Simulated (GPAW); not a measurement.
# Li2O (Fm-3m): the O K absorption edge, part 2 of 3

How does the O K edge of Li2O (Fm-3m) move when the bonds are compressed or stretched?

GPAW 26.7.0; X-ray absorption from dipole matrix elements to empty bands, plane-wave PAW PBE.

So far. Step 2 (The field without a hole): The mesh shows a gap of 5.06 eV, so the hole is first treated in a charged cell, without the excited electron.

**4. Spectrum with FCH, O atom 1**

The holes are 5.6 Å apart. In GPAW the data set carries the hole's charge, so charge=0 means a charged cell and charge=-1 a neutral one. The excited electron is left out and a uniform background balances the charge. After the field has converged, empty bands are computed with the density fixed and the dipole matrix elements are summed.

The absorber has 8 Li at 2.00 Å (cubic, site symmetry m-3m).

File xas.py:

```python
import numpy as np
from ase import Atoms
from ase.parallel import parprint, paropen
from gpaw import GPAW, PW, FermiDirac, Mixer, MixerDif, setup_paths
from gpaw.test import gen
setup_paths.insert(0, '.')
gen('O', name='fch1s', xcname='PBE', corehole=(1, 0, 1), write_xml=True)
from gpaw.mpi import world
world.barrier()

atoms = Atoms('O6Li12',
    cell=[[-2.305, -2.305, -4.61],
     [-2.305, -2.305, 4.61],
     [-2.305, 4.61, 2.305]],
    scaled_positions=[[0, 0, 0],
     [0.66666667, 0, 0.33333333],
     [0.5, 0.5, 0],
     [0.33333333, 0, 0.66666667],
     [0.16666667, 0.5, 0.33333333],
     [0.83333333, 0.5, 0.66666667],
     [0.875, 0.625, 0],
     [0.54166667, 0.625, 0.33333333],
     [0.375, 0.125, 0],
     [0.20833333, 0.625, 0.66666667],
     [0.04166667, 0.125, 0.33333333],
     [0.70833333, 0.125, 0.66666667],
     [0.625, 0.875, 0],
     [0.29166667, 0.875, 0.33333333],
     [0.125, 0.375, 0],
     [0.95833333, 0.875, 0.66666667],
     [0.79166667, 0.375, 0.33333333],
     [0.45833333, 0.375, 0.66666667]],
    pbc=True)
atoms.calc = calc = GPAW(legacy_gpaw=True, mode=PW(500), xc='PBE', setups={0: 'fch1s'},
    kpts={'size': (3, 3, 3), 'gamma': True}, occupations=FermiDirac(0.02),
    charge=0, mixer=Mixer(0.1, 5, 50), maxiter=150,
    convergence={'density': 0.0001}, txt='scf.txt')
energy = atoms.get_potential_energy() + calc.get_reference_energy()
ef = calc.get_fermi_level()
out = dict(energy=energy, fermi=ef, forces=atoms.get_forces().tolist())
parprint(f'all-electron energy {energy:.4f} eV, Fermi level {ef:.4f} eV')
ev = np.array([[calc.get_eigenvalues(k, s) for k in range(len(calc.get_ibz_k_points()))] for s in range(calc.get_number_of_spins())])
out['homo'], out['lumo'], out['counts'] = ev[ev < ef].max(), ev[ev > ef].min(), sorted(set((ev < ef).sum((0, 2)).tolist()))
out['filled'] = (ev[:, 0] < ef).sum(1).tolist()

from ase.units import Ha
from gpaw.xas import dipole_matrix_elements
nb = int(calc.get_number_of_electrons() / 2) + 90
top, nb = nb, nb + 8 + nb // 12
nscf = calc.fixed_density(kpts={'size': (4, 4, 4), 'gamma': True}, nbands=nb,
    convergence={'bands': top, 'eigenstates': 1e-5}, maxiter=60, txt='nscf.txt')
cell = atoms.cell.array
ops = [cell.T @ U.T @ np.linalg.inv(cell.T) for U in nscf.wfs.kd.symmetry.op_scc]
filled = [24]  # bands filled in the ground state, by spin
E = np.arange(-6, 34, 0.1)
fwhm = np.interp(E, [4, 25], [0.9, 3.5])
Y, X, zero, highest = 0, 0, 1e9, 1e9
for spin in range(nscf.get_number_of_spins()):
    wfs = nscf.wfs
    A = dipole_matrix_elements(wfs.setups[0])
    eps = np.zeros((wfs.kd.nibzkpts, nb))
    d = np.zeros((3, A.shape[1], wfs.kd.nibzkpts, nb), complex)
    for kpt in wfs.kpt_u:
        if kpt.s == spin and 0 in kpt.P_ani:
            eps[kpt.k] = kpt.eps_n * Ha
            d[:, :, kpt.k] = (kpt.weight * wfs.nspins / 2) ** 0.5 * np.inner(A, kpt.P_ani[0])
    world.sum(eps)
    world.sum(d)
    T = np.einsum('amkn,bmkn->abkn', d, d.conj()).real
    T = sum(np.einsum('ai,ijkn,bj->abkn', R, T, R) for R in ops) / len(ops)
    empty = np.ones_like(eps, bool) & (np.arange(nb) >= filled[spin])
    zero, highest = min(zero, eps[empty].min()), min(highest, eps[:, top - 1].min())
    lines = [(eps, T, empty)] if spin == 0 else lines + [(eps, T, empty)]
for eps, T, empty in lines:
    f = np.einsum('aakn->akn', T).reshape(3, -1)
    x = eps.ravel() - zero
    w = np.interp(x, E, fwhm) / 2.35482
    g = np.exp(-0.5 * ((E[:, None] - x) / w) ** 2) / (w * (2 * np.pi) ** 0.5)
    Y = Y + (f * empty.ravel()) @ g.T
    X = X + (f * ~empty.ravel()) @ g.T
out.update(E=E.round(2).tolist(), xas=Y.tolist(), xes=X.tolist(), zero=zero, valid=highest - zero, nk=len(eps), nb=nb)
for i in range(0, len(E), 10):
    parprint(f'{E[i]:7.2f}', *(f'{v:10.3e}' for v in Y[:, i]))
import json
with paropen('out.json', 'w') as f:
    json.dump(out, f)
```

On the command line:

```console
> OMP_NUM_THREADS=1 mpirun -n 2 gpaw python xas.py
```

Numbers of over 12 decimals in the logs are rounded to 6 here.

The log of the run:

```text
Input parameters:
  convergence: {density: 0.0001}
  kpts: {gamma: True,
         size: (3, 3, 3)}
  maxiter: 150
  mixer: {backend: pulay,
          beta: 0.1,
          method: separate,
          nmaxold: 5,
          weight: 50}
  mode: {ecut: 500.0,
         name: pw}
  occupations: {fixmagmom: False,
                name: fermi-dirac,
                width: 0.02}
  setups: {0: fch1s}
  xc: PBE

Initialize ...

[... PAW data sets ...]

Reference energy: -14123.768717  # eV

Spin-paired calculation

[... convergence settings ...]
Symmetries present (total): 4
  [... symmetry matrices ...]

27 k-points: 3 x 3 x 3 Monkhorst-Pack grid
10 k-points in the irreducible part of the Brillouin zone
       k-points in crystal coordinates                weights
   0:     0.00000000    0.00000000    0.00000000          1/27
   1:     0.00000000    0.00000000    0.33333333          2/27
   2:     0.00000000    0.33333333    0.00000000          2/27
   3:     0.00000000    0.33333333    0.33333333          4/27
   4:     0.33333333   -0.33333333    0.00000000          4/27
   5:     0.33333333   -0.33333333    0.33333333          2/27
   6:     0.33333333    0.00000000    0.00000000          4/27
   7:     0.33333333    0.00000000    0.33333333          2/27
   8:     0.33333333    0.33333333    0.00000000          4/27
   9:     0.33333333    0.33333333    0.33333333          2/27

Wave functions: Plane wave expansion
  Cutoff energy: 500.000 eV
  Number of coefficients (min, max): 3721, 3749
  Pulay-stress correction: 0.000000 eV/Ang^3 (de/decut=0.000000)
  Using FFTW library
  Wavefunction extrapolation:
    Improved wavefunction reuse through dual PAW basis

Occupation numbers: Fermi-Dirac:
  width: 0.0200  # eV

Eigensolver
   Davidson(niter=2)

Densities:
  Coarse grid: 30*30*30 grid
  Fine grid: 60*60*60 grid
  Total Charge: 1.000000

Density mixing:
  Method: separate
  Backend: pulay
  Linear mixing parameter: 0.1
  old densities: 5
  Width of damping distribution: 1.1
  Damping of long wavelength oscillations: 50

[... Hamiltonian set-up ...]
Number of atoms: 18
Number of atomic orbitals: 72
Number of bands in calculation: 33
Number of valence electrons: 48
Bands to converge: occupied

... initialized

Initializing position-dependent things.

Density initialized from atomic densities
Creating initial wave functions:
  33 bands from LCAO basis set

                Li

              Li
                LiO  Li
                   O
         Li O Li    Li O
             Li Li
              LiO   Li
                  O
             Li

Atomic positions and initial magnetic moments

Positions:
   0 O      0.000000    0.000000    0.000000    ( 0.0000,  0.0000,  0.0000)
   1 O     -2.305000   -0.000000   -2.305000    ( 0.0000,  0.0000,  0.0000)
   2 O     -2.305000   -2.305000    0.000000    ( 0.0000,  0.0000,  0.0000)
   3 O     -2.305000    2.305000    0.000000    ( 0.0000,  0.0000,  0.0000)
   4 O     -2.305000   -0.000000    2.305000    ( 0.0000,  0.0000,  0.0000)
   5 O     -4.610000    0.000000    0.000000    ( 0.0000,  0.0000,  0.0000)
   6 Li    -3.457500   -3.457500   -1.152500    ( 0.0000,  0.0000,  0.0000)
[...]
15 Li    -5.762500   -1.152500    1.152500    ( 0.0000,  0.0000,  0.0000)
  16 Li    -3.457500   -1.152500   -1.152500    ( 0.0000,  0.0000,  0.0000)
  17 Li    -3.457500    1.152500    1.152500    ( 0.0000,  0.0000,  0.0000)

Unit cell:
           periodic     x           y           z      points  spacing
  1. axis:    yes   -2.305000   -2.305000   -4.610000    30     0.1558
  2. axis:    yes   -2.305000   -2.305000    4.610000    30     0.1774
  3. axis:    yes   -2.305000    4.610000    2.305000    30     0.1630

  Lengths:   5.646074   5.646074   5.646074
  Angles:   80.405932 120.000000 109.471221

Effective grid spacing dv^(1/3) = 0.1759

iter:   1  -110.958642
iter:   2  -108.352744   -1.45  -0.83
iter:   3  -105.044839   -1.16  -0.90
iter:   4  -104.822507   -2.38  -1.11
iter:   5  -104.904531   -2.19  -1.31
iter:   6  -104.884136   -2.29  -2.03
iter:   7  -104.883372c  -4.00  -1.97
iter:   8  -104.853426   -3.33  -2.00
iter:   9  -104.849783   -3.31  -2.31
iter:  10  -104.848437c  -4.51  -2.73
iter:  11  -104.848453c  -5.27  -3.24
iter:  12  -104.848471c  -6.23  -3.37
iter:  13  -104.848478c  -5.89  -3.51
iter:  14  -104.848493c  -5.86  -3.54
iter:  15  -104.848479c  -6.09  -3.62
iter:  16  -104.848480c  -6.98  -4.05c
iter:  17  -104.848479c  -7.73c -4.18c

Converged after 17 iterations.

Dipole moment: (-0.000000, -0.000000, 0.000000) |e|*Ang

Energy contributions relative to reference atoms: (reference = -14123.768717)

Kinetic:        +88.786184
Potential:      -94.672508
External:        +0.000000
XC:             -99.163045
Entropy (-ST):   -0.000000
Local:           +0.200890
SIC:             +0.000000
--------------------------
Free energy:   -104.848479
Extrapolated:  -104.848479

Showing only first 2 kpts
 Kpt  Band  Eigenvalues  Occupancy
  0    22      1.75464    2.00000
  0    23      1.76044    2.00000
  0    24      6.52515    0.00000
  0    25      8.51776    0.00000

  1    22      1.40665    2.00000
  1    23      1.64461    2.00000
  1    24      6.77319    0.00000
[...]
Fermi level: 2.96158

Gap: 4.765 eV
Transition (v -> c):
  (s=0, k=0, n=23, [0.00, 0.00, 0.00]) -> (s=0, k=0, n=24, [0.00, 0.00, 0.00])
No difference between direct/indirect transitions

Forces in eV/Ang:
  0 O     0.00000    0.00000    0.00000
  1 O    -0.00870    0.00870    0.00000
  2 O     0.00000    0.00000    0.00000
  3 O     0.00870   -0.00870    0.00000
  4 O     0.34983   -0.34983    0.00000
  5 O    -0.34983    0.34983    0.00000
  6 Li    0.61615    0.61615   -0.58479
[...]
15 Li    0.60598   -0.47701   -0.61587
 16 Li   -0.07844   -0.05141    0.07820
 17 Li   -0.05141   -0.07844    0.07820
Scalar-relativistic atomic PBE calculation for O (Oxygen, Z=8)
Core hole in 1s state (1s occupation: 1.0)
300 radial gridpoints.
|------------------------------------------------|
|------------------------------------------------|
[... the atom generator's iteration count ...]

Energy contributions:
-------------------------
Kinetic:      +54.482386
XC:            -6.221029
Potential:   -102.872811
-------------------------
Total:        -54.611454

state      eigenvalue         ekin         rmax
-----------------------------------------------
1s^1.0 :   -21.894578    30.998381        0.126
2s^2.0 :    -1.608483     4.112072        0.796
2p^4.0 :    -1.062351     3.814965        0.685
-----------------------------------------------
(units: Bohr and Hartree)

Generating PAW setup
Kinetic energy of the core from tauc = 31.023928
Cutoffs:
rc(s)=1.300
rc(p)=1.130
rc(d)=1.170
rc(vbar)=1.300
rc(comp)=1.260
rc(nct)=1.300

Kinetic energy of the core states: 30.998381
Charge: 1.0
Core electrons: 1.0
Valence electrons: 6.0
Pseudo-core charge: 0.000187
Shape function alpha=6.299
Pseudo-electron charge 5.288669
state    eigenvalue         norm
--------------------------------
2s(2) :    -1.608483     1.066038
*s    :    -0.608483
2p(4) :    -1.062351     0.789101
*p    :    -0.062351
*d    :     0.000000
--------------------------------

Diagonalizing with gridspacing h=0.050

state   all-electron     PAW
-------------------------------
2s:      -1.608483    -1.609927
2p:      -1.062351    -1.068630
*d:                   -0.061610
*f:                   -0.013338
-------------------------------
all-electron energy -14228.6172 eV, Fermi level 2.9616 eV
[...]
31.00  3.881e-05  3.881e-05  3.897e-05
  32.00  3.832e-05  3.832e-05  3.848e-05
  33.00  3.712e-05  3.712e-05  3.765e-05
```

It took 2 min on 2 MPI ranks of Arm Neoverse V2, shared host; peak memory 0.42 GiB.

The O K spectrum, O atom 1, full core hole (charged cell) (energy from the lowest empty level; intensity scaled to a mean of 1 over the first 20 eV):

| E (eV) | intensity |
| --- | --- |
| -2.00 | 0.00 |
| -1.25 | 0.00 |
| -0.50 | 0.00 |
| 0.25 | 0.13 |
| 1.00 | 0.71 |
| 1.75 | 2.19 |
| 2.50 | 2.06 |
| 3.25 | 1.08 |
| 4.00 | 0.20 |
| 4.75 | 0.24 |
| 5.50 | 1.12 |
| 6.25 | 2.35 |
| 7.00 | 3.43 |
| 7.75 | 2.97 |
| 8.50 | 1.64 |
| 9.25 | 0.85 |
| 10.00 | 0.38 |
| 10.75 | 0.17 |
| 11.50 | 0.20 |
| 12.25 | 0.32 |
| 13.00 | 0.43 |
| 13.75 | 0.44 |
| 14.50 | 0.39 |
| 15.25 | 0.38 |
| 16.00 | 0.51 |
| 16.75 | 0.75 |
| 17.50 | 0.94 |
| 18.25 | 0.96 |
| 19.00 | 0.93 |
| 19.75 | 1.03 |
| 20.50 | 1.20 |
| 21.25 | 1.25 |
| 22.00 | 1.08 |
| 22.75 | 0.80 |
| 23.50 | 0.56 |
| 24.25 | 0.44 |
| 25.00 | 0.41 |
| 25.75 | 0.42 |
| 26.50 | 0.45 |
| 27.25 | 0.49 |
| 28.00 | 0.52 |
| 28.75 | 0.55 |
| 29.50 | 0.57 |

Main maxima below 24 eV (height): 2.0 eV (2.36), 7.2 eV (3.52), 13.5 eV (0.45) and 21.1 eV (1.26). A K edge sees empty p states on the absorber.

The hole costs E(hole) − E(ground) = 533.95 eV, and the lowest empty level of the hole cell on the spectrum's mesh lies at 6.44 eV, which puts the zero at 540.39 eV. One term is added: -8.91 eV, since the hole is spin-paired here and a spin-polarised one costs that much less in the free atom (computed apart). The photon energy is then 531.48 eV. The functional and the charged cell's background leave an error of a few eV in such absolute values.

**5. Reference energy of the supercell**

The cell changes for the next run, so it gets a reference energy of its own.

The cell differs from the one that the last finished run ended in (a 5.646 → 5.531 Å, b 5.646 → 5.531 Å, c 5.646 → 5.531 Å).

File scf.py:

```python
import numpy as np
from ase import Atoms
from ase.parallel import parprint, paropen
from gpaw import GPAW, PW, FermiDirac, Mixer, MixerDif, setup_paths
from gpaw.test import gen
setup_paths.insert(0, '.')
gen('O', name='nch1s', xcname='PBE', corehole=(1, 0, 0), write_xml=True)
from gpaw.mpi import world
world.barrier()

atoms = Atoms('O6Li12',
    cell=[[-2.25794598, -2.25794598, -4.51589196],
     [-2.25794598, -2.25794598, 4.51589196],
     [-2.25794598, 4.51589196, 2.25794598]],
    scaled_positions=[[0, 0, 0],
     [0.66666667, 0, 0.33333333],
     [0.5, 0.5, 0],
     [0.33333333, 0, 0.66666667],
     [0.16666667, 0.5, 0.33333333],
     [0.83333333, 0.5, 0.66666667],
     [0.875, 0.625, 0],
     [0.54166667, 0.625, 0.33333333],
     [0.375, 0.125, 0],
     [0.20833333, 0.625, 0.66666667],
     [0.04166667, 0.125, 0.33333333],
     [0.70833333, 0.125, 0.66666667],
     [0.625, 0.875, 0],
     [0.29166667, 0.875, 0.33333333],
     [0.125, 0.375, 0],
     [0.95833333, 0.875, 0.66666667],
     [0.79166667, 0.375, 0.33333333],
     [0.45833333, 0.375, 0.66666667]],
    pbc=True)
atoms.calc = calc = GPAW(legacy_gpaw=True, mode=PW(500), xc='PBE', setups={0: 'nch1s'},
    kpts={'size': (3, 3, 3), 'gamma': True}, occupations=FermiDirac(0.02),
    charge=0, mixer=Mixer(0.1, 5, 50), maxiter=150,
    convergence={'density': 0.0001}, txt='scf.txt')
energy = atoms.get_potential_energy() + calc.get_reference_energy()
ef = calc.get_fermi_level()
out = dict(energy=energy, fermi=ef, forces=atoms.get_forces().tolist())
parprint(f'all-electron energy {energy:.4f} eV, Fermi level {ef:.4f} eV')
ev = np.array([[calc.get_eigenvalues(k, s) for k in range(len(calc.get_ibz_k_points()))] for s in range(calc.get_number_of_spins())])
out['homo'], out['lumo'], out['counts'] = ev[ev < ef].max(), ev[ev > ef].min(), sorted(set((ev < ef).sum((0, 2)).tolist()))
out['filled'] = (ev[:, 0] < ef).sum(1).tolist()
import json
with paropen('out.json', 'w') as f:
    json.dump(out, f)
```

On the command line:

```console
> OMP_NUM_THREADS=1 mpirun -n 2 gpaw python scf.py
```

The log of the run:

```text
Input parameters:
  convergence: {density: 0.0001}
  kpts: {gamma: True,
         size: (3, 3, 3)}
  maxiter: 150
  mixer: {backend: pulay,
          beta: 0.1,
          method: separate,
          nmaxold: 5,
          weight: 50}
  mode: {ecut: 500.0,
         name: pw}
  occupations: {fixmagmom: False,
                name: fermi-dirac,
                width: 0.02}
  setups: {0: nch1s}
  xc: PBE

Initialize ...

[...]
--------------------------------
2s(2) :    -0.880545     1.081993
*s    :     0.119455
2p(4) :    -0.331818     0.878848
*p    :     0.668182
*d    :     0.000000
--------------------------------

Diagonalizing with gridspacing h=0.050

state   all-electron     PAW
-------------------------------
2s:      -0.880545    -0.881653
2p:      -0.331818    -0.335594
*d:                    0.049820
*f:                    0.077145
-------------------------------
all-electron energy -14762.1700 eV, Fermi level 3.1668 eV
[key lines of the parts left out:]
Converged after 12 iterations.
Dipole moment: (-0.000000, -0.000000, 0.000000) |e|*Ang
Free energy:    -83.602218
Fermi level: 3.16685
```

Wall time 15 s (2 MPI ranks); peak memory 0.27 GiB; 30 s of CPU time.

Reference energy: -14762.170 eV with the cores included.

**6. Spectrum with FCH, O atom 1**

Shorter bonds are expected to push antibonding states and scattering resonances up, and longer ones down; the cell is scaled to test that.

Changed against the first core-hole run: volume scale from 1 to 0.94.

xas.py: that of step 4 with these lines changed.

```diff
@@ -11,5 +11,5 @@
 atoms = Atoms('O6Li12',
-    cell=[[-2.305, -2.305, -4.61],
-     [-2.305, -2.305, 4.61],
-     [-2.305, 4.61, 2.305]],
+    cell=[[-2.25794598, -2.25794598, -4.51589196],
+     [-2.25794598, -2.25794598, 4.51589196],
+     [-2.25794598, 4.51589196, 2.25794598]],
     scaled_positions=[[0, 0, 0],
@@ -47,3 +47,3 @@
 from gpaw.xas import dipole_matrix_elements
-nb = int(calc.get_number_of_electrons() / 2) + 90
+nb = int(calc.get_number_of_electrons() / 2) + 85
 top, nb = nb, nb + 8 + nb // 12
```

On the command line:

```console
> OMP_NUM_THREADS=1 mpirun -n 2 gpaw python xas.py
```

The log of the run:

```text
Input parameters:
  convergence: {density: 0.0001}
  kpts: {gamma: True,
         size: (3, 3, 3)}
  maxiter: 150
  mixer: {backend: pulay,
          beta: 0.1,
          method: separate,
          nmaxold: 5,
          weight: 50}
  mode: {ecut: 500.0,
         name: pw}
  occupations: {fixmagmom: False,
                name: fermi-dirac,
                width: 0.02}
  setups: {0: fch1s}
  xc: PBE

Initialize ...

[...]
*p    :    -0.062351
*d    :     0.000000
--------------------------------

Diagonalizing with gridspacing h=0.050

state   all-electron     PAW
-------------------------------
2s:      -1.608483    -1.609927
2p:      -1.062351    -1.068630
*d:                   -0.061610
*f:                   -0.013338
-------------------------------
all-electron energy -14228.5627 eV, Fermi level 3.4966 eV
[...]
32.00  3.860e-05  3.860e-05  3.883e-05
  33.00  3.842e-05  3.842e-05  3.841e-05
[key lines of the parts left out:]
Converged after 15 iterations.
Dipole moment: (-0.000000, -0.000000, 0.000000) |e|*Ang
Free energy:   -104.793935
Fermi level: 3.49656
```

Wall time 1.8 min (2 MPI ranks); peak memory 0.41 GiB; 3.6 min of CPU time.

| E (eV) | first run | this run |
| --- | --- | --- |
| -2.0 | 0.00 | 0.00 |
| -1.0 | 0.00 | 0.00 |
| 0.0 | 0.05 | 0.03 |
| 1.0 | 0.71 | 0.51 |
| 2.0 | 2.36 | 2.36 |
| 3.0 | 1.52 | 1.82 |
| 4.0 | 0.20 | 0.33 |
| 5.0 | 0.44 | 0.16 |
| 6.0 | 1.95 | 1.31 |
| 7.0 | 3.43 | 3.05 |
| 8.0 | 2.50 | 3.12 |
| 9.0 | 1.06 | 1.60 |
| 10.0 | 0.38 | 0.78 |
| 11.0 | 0.16 | 0.27 |
| 12.0 | 0.28 | 0.20 |
| 13.0 | 0.43 | 0.35 |
| 14.0 | 0.43 | 0.45 |
| 15.0 | 0.37 | 0.40 |
| 16.0 | 0.51 | 0.37 |
| 17.0 | 0.83 | 0.58 |
| 18.0 | 0.96 | 0.90 |
| 19.0 | 0.93 | 0.99 |
| 20.0 | 1.09 | 0.96 |
| 21.0 | 1.26 | 1.12 |
| 22.0 | 1.08 | 1.26 |
| 23.0 | 0.71 | 1.07 |
| 24.0 | 0.47 | 0.72 |
| 25.0 | 0.41 | 0.48 |
| 26.0 | 0.43 | 0.41 |
| 27.0 | 0.48 | 0.43 |
| 28.0 | 0.52 | 0.47 |
| 29.0 | 0.56 | 0.52 |

Against the first run the r.m.s. difference is 23 %. A shift of +0.4 eV leaves 11 %. The highest intensity below 16 eV goes from 7.2 eV (3.52) to 7.5 eV (3.47).

The photon energy of the zero moves by +0.12 eV.

**7. Supercell without a hole, the energy reference**

The cell changes for the next run, so it gets a reference energy of its own.

The cell differs from the one that the last finished run ended in (a 5.531 → 5.702 Å, b 5.531 → 5.702 Å, c 5.531 → 5.702 Å).

scf.py: that of step 5 with these lines changed.

```diff
@@ -11,5 +11,5 @@
 atoms = Atoms('O6Li12',
-    cell=[[-2.25794598, -2.25794598, -4.51589196],
-     [-2.25794598, -2.25794598, 4.51589196],
-     [-2.25794598, 4.51589196, 2.25794598]],
+    cell=[[-2.32782327, -2.32782327, -4.65564653],
+     [-2.32782327, -2.32782327, 4.65564653],
+     [-2.32782327, 4.65564653, 2.32782327]],
     scaled_positions=[[0, 0, 0],
```

On the command line:

```console
> OMP_NUM_THREADS=1 mpirun -n 2 gpaw python scf.py
```

The log of the run:

```text
Input parameters:
  convergence: {density: 0.0001}
  kpts: {gamma: True,
         size: (3, 3, 3)}
  maxiter: 150
  mixer: {backend: pulay,
          beta: 0.1,
          method: separate,
          nmaxold: 5,
          weight: 50}
  mode: {ecut: 500.0,
         name: pw}
  occupations: {fixmagmom: False,
                name: fermi-dirac,
                width: 0.02}
  setups: {0: nch1s}
  xc: PBE

Initialize ...

[...]
--------------------------------
2s(2) :    -0.880545     1.081993
*s    :     0.119455
2p(4) :    -0.331818     0.878848
*p    :     0.668182
*d    :     0.000000
--------------------------------

Diagonalizing with gridspacing h=0.050

state   all-electron     PAW
-------------------------------
2s:      -0.880545    -0.881653
2p:      -0.331818    -0.335594
*d:                    0.049820
*f:                    0.077145
-------------------------------
all-electron energy -14762.6265 eV, Fermi level 2.3676 eV
[key lines of the parts left out:]
Converged after 13 iterations.
Dipole moment: (0.000000, -0.000000, -0.000000) |e|*Ang
Free energy:    -84.058773
Fermi level: 2.36757
```

Elapsed: 20 s, on 2 MPI ranks; peak memory 0.28 GiB.

Reference energy: -14762.627 eV with the cores included.

(Continued in part 3 of 3.)

[Banner, clock and machine lines of the logs are left out without a mark of their own.]

[Logs are printed without paths, hosts, clocks, repeated set-up lines and the standing remarks that a program may print on its own settings, such as how far it seeks lower states.]

[Hosts, paths, dates, database ids (printed as entryN), source tags and the programs' standing remarks are cut or masked in the printed files.]

[Lists of maxima count a maximum above −3 eV only where it reaches 4 % of the highest in the window and stands out from its surroundings by 2 % of it (1.5 % where it reaches 55 %); shoulders and weaker maxima are passed over, and of the rest the first, up to two pre-edge ones and the few strongest are named.]
